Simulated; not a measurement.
# ScF3 (R-3c): the host for defect calculations, part 2 of 3

Aim: the runs on the perfect crystal ScF3 (R-3c) that a defect calculation needs first.

Plane-wave PAW DFT, LDA; relaxation of the host's cell and atoms (the session's first sound run).

So far: Set-up; Host cell relaxation; Primitive cell on a dense mesh.

**4. Self-consistent run**

This step: plane-wave PAW DFT, LDA; single point of the defect-free supercell, a test of its k-points.

System of this step: ScF3 (R-3c). The cell holds 64 atoms: 16 Sc and 48 F. Its edges and angles: a = 11.235 Å, b = 11.235 Å, c = 11.235 Å, α = 60.0°, β = 60.0°, γ = 60.0°.

pristine.sampling/input.yaml reads:

```yaml
crystal:
  lattice:
    - [5.6186340254, 3.2439198999, 9.1725937609]
    - [-5.6186340254, 3.2439198999, 9.1725937609]
    - [0.0, -6.4878397012, 9.1725937958]
  atoms:
    - { symbol: Sc, position: [0.25, 0.25, 0.25] }
    - { symbol: Sc, position: [0.0, 0.0, 0.0] }
    - { symbol: F, position: [0.3715965122, 0.125, 0.3784034878] }
    - { symbol: F, position: [0.125, 0.3784034878, 0.3715965122] }
    - { symbol: F, position: [0.3784034878, 0.3715965122, 0.125] }
    - { symbol: F, position: [0.1284034878, 0.375, 0.1215965122] }
    - { symbol: F, position: [0.375, 0.1215965122, 0.1284034878] }
    - { symbol: F, position: [0.1215965122, 0.1284034878, 0.375] }
    - { symbol: Sc, position: [0.25, 0.25, 0.75] }
    - { symbol: Sc, position: [0.0, 0.0, 0.5] }
    - { symbol: F, position: [0.3715965122, 0.125, 0.8784034878] }
    - { symbol: F, position: [0.125, 0.3784034878, 0.8715965122] }
    - { symbol: F, position: [0.3784034878, 0.3715965122, 0.625] }
    - { symbol: F, position: [0.1284034878, 0.375, 0.6215965122] }
    - { symbol: F, position: [0.375, 0.1215965122, 0.6284034878] }
    - { symbol: F, position: [0.1215965122, 0.1284034878, 0.875] }
    - { symbol: Sc, position: [0.25, 0.75, 0.25] }
    - { symbol: Sc, position: [0.0, 0.5, 0.0] }
    - { symbol: F, position: [0.3715965122, 0.625, 0.3784034878] }
    - { symbol: F, position: [0.125, 0.8784034878, 0.3715965122] }
    - { symbol: F, position: [0.3784034878, 0.8715965122, 0.125] }
    - { symbol: F, position: [0.1284034878, 0.875, 0.1215965122] }
    - { symbol: F, position: [0.375, 0.6215965122, 0.1284034878] }
    - { symbol: F, position: [0.1215965122, 0.6284034878, 0.375] }
    - { symbol: Sc, position: [0.25, 0.75, 0.75] }
    - { symbol: Sc, position: [0.0, 0.5, 0.5] }
    - { symbol: F, position: [0.3715965122, 0.625, 0.8784034878] }
    - { symbol: F, position: [0.125, 0.8784034878, 0.8715965122] }
    - { symbol: F, position: [0.3784034878, 0.8715965122, 0.625] }
    - { symbol: F, position: [0.1284034878, 0.875, 0.6215965122] }
    - { symbol: F, position: [0.375, 0.6215965122, 0.6284034878] }
    - { symbol: F, position: [0.1215965122, 0.6284034878, 0.875] }
    - { symbol: Sc, position: [0.75, 0.25, 0.25] }
    - { symbol: Sc, position: [0.5, 0.0, 0.0] }
    - { symbol: F, position: [0.8715965122, 0.125, 0.3784034878] }
    - { symbol: F, position: [0.625, 0.3784034878, 0.3715965122] }
    - { symbol: F, position: [0.8784034878, 0.3715965122, 0.125] }
    - { symbol: F, position: [0.6284034878, 0.375, 0.1215965122] }
    - { symbol: F, position: [0.875, 0.1215965122, 0.1284034878] }
    - { symbol: F, position: [0.6215965122, 0.1284034878, 0.375] }
    - { symbol: Sc, position: [0.75, 0.25, 0.75] }
    - { symbol: Sc, position: [0.5, 0.0, 0.5] }
    - { symbol: F, position: [0.8715965122, 0.125, 0.8784034878] }
    - { symbol: F, position: [0.625, 0.3784034878, 0.8715965122] }
    - { symbol: F, position: [0.8784034878, 0.3715965122, 0.625] }
    - { symbol: F, position: [0.6284034878, 0.375, 0.6215965122] }
    - { symbol: F, position: [0.875, 0.1215965122, 0.6284034878] }
    - { symbol: F, position: [0.6215965122, 0.1284034878, 0.875] }
    - { symbol: Sc, position: [0.75, 0.75, 0.25] }
    - { symbol: Sc, position: [0.5, 0.5, 0.0] }
    - { symbol: F, position: [0.8715965122, 0.625, 0.3784034878] }
    - { symbol: F, position: [0.625, 0.8784034878, 0.3715965122] }
    - { symbol: F, position: [0.8784034878, 0.8715965122, 0.125] }
    - { symbol: F, position: [0.6284034878, 0.875, 0.1215965122] }
    - { symbol: F, position: [0.875, 0.6215965122, 0.1284034878] }
    - { symbol: F, position: [0.6215965122, 0.6284034878, 0.375] }
    - { symbol: Sc, position: [0.75, 0.75, 0.75] }
    - { symbol: Sc, position: [0.5, 0.5, 0.5] }
    - { symbol: F, position: [0.8715965122, 0.625, 0.8784034878] }
    - { symbol: F, position: [0.625, 0.8784034878, 0.8715965122] }
    - { symbol: F, position: [0.8784034878, 0.8715965122, 0.625] }
    - { symbol: F, position: [0.6284034878, 0.875, 0.6215965122] }
    - { symbol: F, position: [0.875, 0.6215965122, 0.6284034878] }
    - { symbol: F, position: [0.6215965122, 0.6284034878, 0.875] }
basis:
  ecutwfc: 420
  xc_grid: 2
hamiltonian:
  xc: lda
kpoints:
  mp_grid: { grid: [1, 1, 1] }
scf:
  occupations: { method: fermi_dirac, width: 0.01 }
  max_iter: 80
```

Launch:

```bash
$ dft run input.yaml --threads 4 --pin off --max-ram 7536MiB --backend cpu --events-out ev --progress --plain --runs-dir out
```

Numbers of over 12 decimals in the logs are rounded to 6 here.

The log of the run:

```text
[...]
Crystal: 64 atoms, lattice volume = 1003.100 Å³
Basis set: ecut = 420 eV, 19603 PW (Γ), exchange–correlation on 160×160×160 points (8 copies of the dense FFT grid, shifted against one another)
Bands: 320, of which v1, the nominal top of the filled ones, is band 256 counted from 1 (255 counted from 0)
Symmetry: 96 space group operations
[...]
k-points: 1
[...]
SCF iter   1: F=—  HF=-71645.404029 eV  |F-HF|=—  |Δ(HF+E_count)|=         —  Δρ=1.81e-2  dr2=2.34e0  ethr=1.77e-3  ⟨swp⟩=4.0  Hψ=1106  notcnv=0  defer=11
[...]
SCF iter   7: F=-71644.752645 eV  HF=-71644.752645 eV  |F-HF|=1.02e-7  |Δ(HF+E_count)|=   2.49e-6  Δρ=1.87e-6  dr2=4.05e-8  ethr=1.95e-10  ⟨swp⟩=2.0  Hψ=557  notcnv=0
SCF 1 converged in 7 iterations: F = -71644.752645 eV  dr2 = 4.05e-8
[...]
SCF converged after 7 iterations
Free energy (F): -71644.752645 eV
[...]
Internal energy: -71644.752645 eV  (E = F + TS)
E sigma→0 (E₀):  -71644.752645 eV
Fermi energy:    2.807184 eV
[...]
```

Wall time 2.7 s (4 threads of Intel Xeon 6975P-C (Granite Rapids), shared host); peak memory 1.2 GiB; 9.5 s of CPU time.

This step gave:

```yaml
energy_over_dense_mesh: 0.001676 eV/atom
```

**5. Defect free supercell relaxed from its symmetric sites**

This cell, the one that will hold the defects, is built from the relaxed host. Its coarser k-points can move the atoms a little, so it is relaxed from the symmetric sites, as the reference for the test of stability.

This step: plane-wave PAW DFT, LDA; relaxation of the defect-free supercell from its symmetric sites.

pristine.symmetric/input.yaml, as its differences from pristine.sampling/input.yaml of step 4:

```diff
@@ -80 +80,12 @@
   max_iter: 80
+output:
+  forces: true
+relax:
+  f_tol: 0.01
+  max_steps: 60
+  escape_saddle: false
+checkpoint:
+  write: "../pristine.symmetric.run"
+  compress: false
+  write_wavefunctions: false
+  write_every: 100000
```

The log of the run:

```text
[...]
Crystal: 64 atoms, lattice volume = 1003.100 Å³
Basis set: ecut = 420 eV, 19603 PW (Γ), exchange–correlation on 160×160×160 points (8 copies of the dense FFT grid, shifted against one another)
Bands: 320, of which v1, the nominal top of the filled ones, is band 256 counted from 1 (255 counted from 0)
Symmetry: 96 space group operations
[...]
k-points: 1
[...]
SCF iter   1: F=—  HF=-71645.404030 eV  |F-HF|=—  |Δ(HF+E_count)|=         —  Δρ=1.81e-2  dr2=2.34e0  ethr=1.77e-3  ⟨swp⟩=4.0  Hψ=1106  notcnv=0  defer=11
[...]
SCF iter   6: F=-71644.752645 eV  HF=-71644.752643 eV  |F-HF|=2.46e-6  |Δ(HF+E_count)|=   2.87e-5  Δρ=7.07e-6  dr2=1.06e-6  ethr=4.88e-10  ⟨swp⟩=3.0  Hψ=820  notcnv=0
SCF 1 converged in 6 iterations: F = -71644.752645 eV  dr2 = 1.06e-6
[...]
relax step   1: F+E_penalty+E_count = -71644.75264503 eV  Δ(F+E_penalty+E_count) = +0.000e0 eV  max|allowed force component| = 7.595e-4 eV/Å  Δτ_max = 0.0000 Å  (6 SCF iters, dr2 threshold 2.50e-6 eV, accepted)
[...]
SCF iter   4: F=-71644.752645 eV  HF=-71644.752645 eV  |F-HF|=3.35e-10  |Δ(HF+E_count)|=   1.67e-8  Δρ=6.05e-7  dr2=2.16e-9  ethr=1.95e-11  ⟨swp⟩=4.0  Hψ=805  notcnv=0
SCF 2 converged in 4 iterations: F = -71644.752645 eV  dr2 = 2.16e-9
relax step   2: F+E_penalty+E_count = -71644.75264518 eV  Δ(F+E_penalty+E_count) = -1.481e-7 eV  max|allowed force component| = 7.587e-4 eV/Å  Δτ_max = 0.0000 Å  (4 SCF iters, accepted)
SCF converged after 4 iterations
Free energy (F): -71644.752645 eV
[...]
Internal energy: -71644.752645 eV  (E = F + TS)
E sigma→0 (E₀):  -71644.752645 eV
Fermi energy:    2.807155 eV
[...]
--- Forces (eV/Å), atoms counted from 1 ---
  atom   1  Sc     0.00000000     0.00000000     0.00000000
  atom   2  Sc    -0.00000000     0.00000000     0.00000000
  atom   3  F     -0.00037936    -0.00065707     0.00000000
  atom   4  F     -0.00037936     0.00065707    -0.00000000
  atom   5  F      0.00075872     0.00000000     0.00000000
  atom   6  F      0.00037936     0.00065707    -0.00000000
  atom   7  F      0.00037936    -0.00065707     0.00000000
  atom   8  F     -0.00075872    -0.00000000    -0.00000000
  atom   9  Sc     0.00000000     0.00000000     0.00000000
  atom  10  Sc     0.00000000    -0.00000000     0.00000000
  atom  11  F     -0.00037936    -0.00065707     0.00000000
  atom  12  F     -0.00037936     0.00065707    -0.00000000
  atom  13  F      0.00075872     0.00000000     0.00000000
  atom  14  F      0.00037936     0.00065707    -0.00000000
  atom  15  F      0.00037936    -0.00065707     0.00000000
  atom  16  F     -0.00075872    -0.00000000     0.00000000
  atom  17  Sc     0.00000000     0.00000000    -0.00000000
  atom  18  Sc    -0.00000000     0.00000000     0.00000000
  atom  19  F     -0.00037936    -0.00065707     0.00000000
  atom  20  F     -0.00037936     0.00065707    -0.00000000
  atom  21  F      0.00075872     0.00000000     0.00000000
  atom  22  F      0.00037936     0.00065707    -0.00000000
  atom  23  F      0.00037936    -0.00065707     0.00000000
  atom  24  F     -0.00075872     0.00000000    -0.00000000
  atom  25  Sc     0.00000000    -0.00000000    -0.00000000
  atom  26  Sc     0.00000000    -0.00000000     0.00000000
  atom  27  F     -0.00037936    -0.00065707     0.00000000
  atom  28  F     -0.00037936     0.00065707    -0.00000000
  atom  29  F      0.00075872     0.00000000    -0.00000000
  atom  30  F      0.00037936     0.00065707    -0.00000000
  atom  31  F      0.00037936    -0.00065707     0.00000000
  atom  32  F     -0.00075872    -0.00000000    -0.00000000
  atom  33  Sc     0.00000000    -0.00000000    -0.00000000
  atom  34  Sc    -0.00000000    -0.00000000     0.00000000
  atom  35  F     -0.00037936    -0.00065707     0.00000000
  atom  36  F     -0.00037936     0.00065707    -0.00000000
  atom  37  F      0.00075872    -0.00000000     0.00000000
  atom  38  F      0.00037936     0.00065707    -0.00000000
  atom  39  F      0.00037936    -0.00065707     0.00000000
  atom  40  F     -0.00075872     0.00000000    -0.00000000
[...]
atom  53  F      0.00075872     0.00000000    -0.00000000
  atom  54  F      0.00037936     0.00065707    -0.00000000
  atom  55  F      0.00037936    -0.00065707     0.00000000
  atom  56  F     -0.00075872    -0.00000000     0.00000000
  atom  57  Sc     0.00000000    -0.00000000     0.00000000
  atom  58  Sc    -0.00000000    -0.00000000    -0.00000000
  atom  59  F     -0.00037936    -0.00065707     0.00000000
  atom  60  F     -0.00037936     0.00065707    -0.00000000
  atom  61  F      0.00075872    -0.00000000    -0.00000000
  atom  62  F      0.00037936     0.00065707    -0.00000000
  atom  63  F      0.00037936    -0.00065707     0.00000000
  atom  64  F     -0.00075872    -0.00000000    -0.00000000
  max |Σ_I F_I| component: 9.76e-19 eV/Å
--- Relaxed structure (2 steps of the walk, 2 accepted, 0 SCFs on fresh bases) ---
  F+E_penalty+E_count = -71644.75264518 eV   max|allowed force component| = 7.587e-4 eV/Å
  atoms:
    - { symbol: Sc, position: [0.250000, 0.250000, 0.250000] }
    - { symbol: Sc, position: [0.0, 0.0, 0.0] }
    - { symbol: F, position: [0.371597, 0.125000, 0.3784034878] }
    - { symbol: F, position: [0.125000, 0.378403, 0.3715965122] }
    - { symbol: F, position: [0.3784034878, 0.371597, 0.125] }
    - { symbol: F, position: [0.1284034878, 0.375, 0.121597] }
    - { symbol: F, position: [0.375000, 0.121597, 0.1284034878] }
    - { symbol: F, position: [0.121597, 0.128403, 0.375] }
    - { symbol: Sc, position: [0.250000, 0.250000, 0.75] }
    - { symbol: Sc, position: [-2.7755575615628914e-17, -2.7755575615628914e-17, 0.5] }
    - { symbol: F, position: [0.371597, 0.125000, 0.878403] }
    - { symbol: F, position: [0.125000, 0.378403, 0.871597] }
    - { symbol: F, position: [0.378403, 0.371597, 0.625] }
    - { symbol: F, position: [0.128403, 0.375000, 0.6215965122] }
    - { symbol: F, position: [0.375000, 0.121597, 0.6284034878] }
    - { symbol: F, position: [0.121597, 0.128403, 0.875] }
    - { symbol: Sc, position: [0.25, 0.750000, 0.25] }
    - { symbol: Sc, position: [0.0, 0.500000, -2.7755575615628914e-17] }
    - { symbol: F, position: [0.371597, 0.625, 0.3784034878] }
    - { symbol: F, position: [0.125, 0.878403, 0.371597] }
    - { symbol: F, position: [0.378403, 0.871597, 0.125000] }
    - { symbol: F, position: [0.128403, 0.875000, 0.121597] }
    - { symbol: F, position: [0.375000, 0.621597, 0.128403] }
    - { symbol: F, position: [0.121597, 0.6284034878, 0.375] }
    - { symbol: Sc, position: [0.250000, 0.750000, 0.75] }
    - { symbol: Sc, position: [-1.1102230246251565e-16, 0.500000, 0.500000] }
    - { symbol: F, position: [0.371597, 0.625000, 0.878403] }
    - { symbol: F, position: [0.125000, 0.878403, 0.871597] }
    - { symbol: F, position: [0.378403, 0.871597, 0.625000] }
    - { symbol: F, position: [0.128403, 0.875000, 0.621597] }
    - { symbol: F, position: [0.375000, 0.621597, 0.6284034878] }
    - { symbol: F, position: [0.121597, 0.6284034878, 0.875] }
    - { symbol: Sc, position: [0.750000, 0.25, 0.25] }
    - { symbol: Sc, position: [0.500000, 0.0, -2.7755575615628914e-17] }
    - { symbol: F, position: [0.8715965122, 0.125000, 0.3784034878] }
    - { symbol: F, position: [0.625000, 0.378403, 0.371597] }
    - { symbol: F, position: [0.878403, 0.371597, 0.125000] }
    - { symbol: F, position: [0.628403, 0.375000, 0.121597] }
    - { symbol: F, position: [0.875000, 0.1215965122, 0.128403] }
    - { symbol: F, position: [0.621597, 0.128403, 0.375] }
    - { symbol: Sc, position: [0.750000, 0.250000, 0.75] }
    - { symbol: Sc, position: [0.500000, -1.1102230246251565e-16, 0.500000] }
    - { symbol: F, position: [0.871597, 0.125000, 0.878403] }
    - { symbol: F, position: [0.625000, 0.378403, 0.871597] }
    - { symbol: F, position: [0.878403, 0.371597, 0.625000] }
    - { symbol: F, position: [0.628403, 0.375000, 0.621597] }
    - { symbol: F, position: [0.875000, 0.1215965122, 0.6284034878] }
    - { symbol: F, position: [0.621597, 0.1284034878, 0.875] }
    - { symbol: Sc, position: [0.75, 0.75, 0.25] }
    - { symbol: Sc, position: [0.500000, 0.500000, -5.551115123125783e-17] }
    - { symbol: F, position: [0.871597, 0.625000, 0.378403] }
    - { symbol: F, position: [0.625000, 0.878403, 0.371597] }
    - { symbol: F, position: [0.878403, 0.871597, 0.125] }
    - { symbol: F, position: [0.628403, 0.875000, 0.121597] }
    - { symbol: F, position: [0.875000, 0.621597, 0.128403] }
    - { symbol: F, position: [0.621597, 0.6284034878, 0.375000] }
    - { symbol: Sc, position: [0.750000, 0.750000, 0.75] }
    - { symbol: Sc, position: [0.500000, 0.500000, 0.500000] }
    - { symbol: F, position: [0.871597, 0.625000, 0.878403] }
    - { symbol: F, position: [0.625000, 0.878403, 0.871597] }
    - { symbol: F, position: [0.878403, 0.871597, 0.625] }
    - { symbol: F, position: [0.628403, 0.875000, 0.6215965122] }
    - { symbol: F, position: [0.875000, 0.621597, 0.628403] }
    - { symbol: F, position: [0.621597, 0.6284034878, 0.875000] }
```

Run time: 4.6 s. Hardware: 4 threads; peak memory 1.2 GiB; 16 s of CPU time.

Hardly anything moved in the relaxation; the energy changed by under 0.2 meV an atom.

(Part 2 of 3 ends here.)

[Logs are printed without paths, hosts, clocks, repeated set-up lines and the standing remarks that a program may print on its own settings, such as how far it seeks lower states.]

[Hosts, paths, dates, database ids (printed as entryN), source tags and the programs' standing remarks are cut or masked in the printed files.]

[Runs of the host that timed out are not shown.]

[For some hosts the program warned that the k-mesh of the response run may be too coarse for force constants and the static dielectric constant; such warnings are not always shown.]
